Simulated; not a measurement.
In doubt: one-shot GW on d or f shells is unsure, so the values of those runs are not to be relied on.

Si3NiP4 (I-42m), computed twice by G0W0.

Symmetry: I-42m, No. 121, tetragonal system. The conventional cell has a = 5.160 Å, b = 5.160 Å, c = 10.350 Å, α = 90.00°, β = 90.00°, γ = 90.00°. Nearest to Si lie 4 P at 2.24 Å. Si has 4 P at 2.28 Å nearest. Ni has 4 P at 2.16 Å nearest. Nearest to P lie 1 Ni at 2.16 Å and 3 Si at 2.24 to 2.28 Å. Farther neighbours are not listed.

```
Si Ni P
1.0
    -2.57990    2.57990    5.17500
     2.57990   -2.57990    5.17500
     2.57990    2.57990   -5.17500
Si Ni P
3 1 4
Cartesian
  0.0000 0.0000 5.1750
  2.5799 0.0000 2.5875
  0.0000 2.5799 2.5875
  0.0000 0.0000 0.0000
  -1.3271 1.3271 3.9475
  1.3271 1.3271 6.4025
  1.3271 -1.3271 3.9475
  1.2528 1.2528 1.2275
```

The cell and positions come from the Crystallography Open Database and are kept as given unless a step says otherwise. PAW set soft_2, made with PBE.

The first (start LDA, 4×4×4 mesh, 1091 empty bands, screening to 230 eV; 1 × NVIDIA H100 80GB HBM3 (shared by 6 runs) with 3 threads of AMD EPYC 7R13 (Zen 3), shared host) gave, on its mesh: starting gap 0.29 eV, G0W0 gap 0.50 eV, RPA ε∞ (mean) 19.42, 3.1 min.

The second gave: starting gap 0.29 eV, G0W0 gap 0.40 eV, RPA ε∞ (mean) 19.42, 2.4 min.

What was changed in the input? Choose among start, files, mesh, bands and cutoff, frequency model or another key.

Changed: frequency model from contour deformation to plasmon pole. The starting gap stayed, which rules out the functional and points to the GW step. Other changes could give like numbers; this is the one that was made.

Limits: not at the basis limit; no spin polarisation; d states lean on the start; coarse k mesh.

[Paths, hosts, dates, memory and timing lines, banners, echoed tables and standing remarks are left out of the program output.]

[Logs are printed without paths, hosts, clocks, repeated set-up lines and the standing remarks that a program may print on its own settings, such as how far it seeks lower states.]

[Runs of the session that timed out or met a known fault of the program may be left out.]

[Cells called generated may have been cut or substituted from an entry of the Crystallography Open Database or the Materials Project.]

[Hosts, paths, dates, database ids (printed as entryN), source tags and the programs' standing remarks are cut or masked in the printed files.]
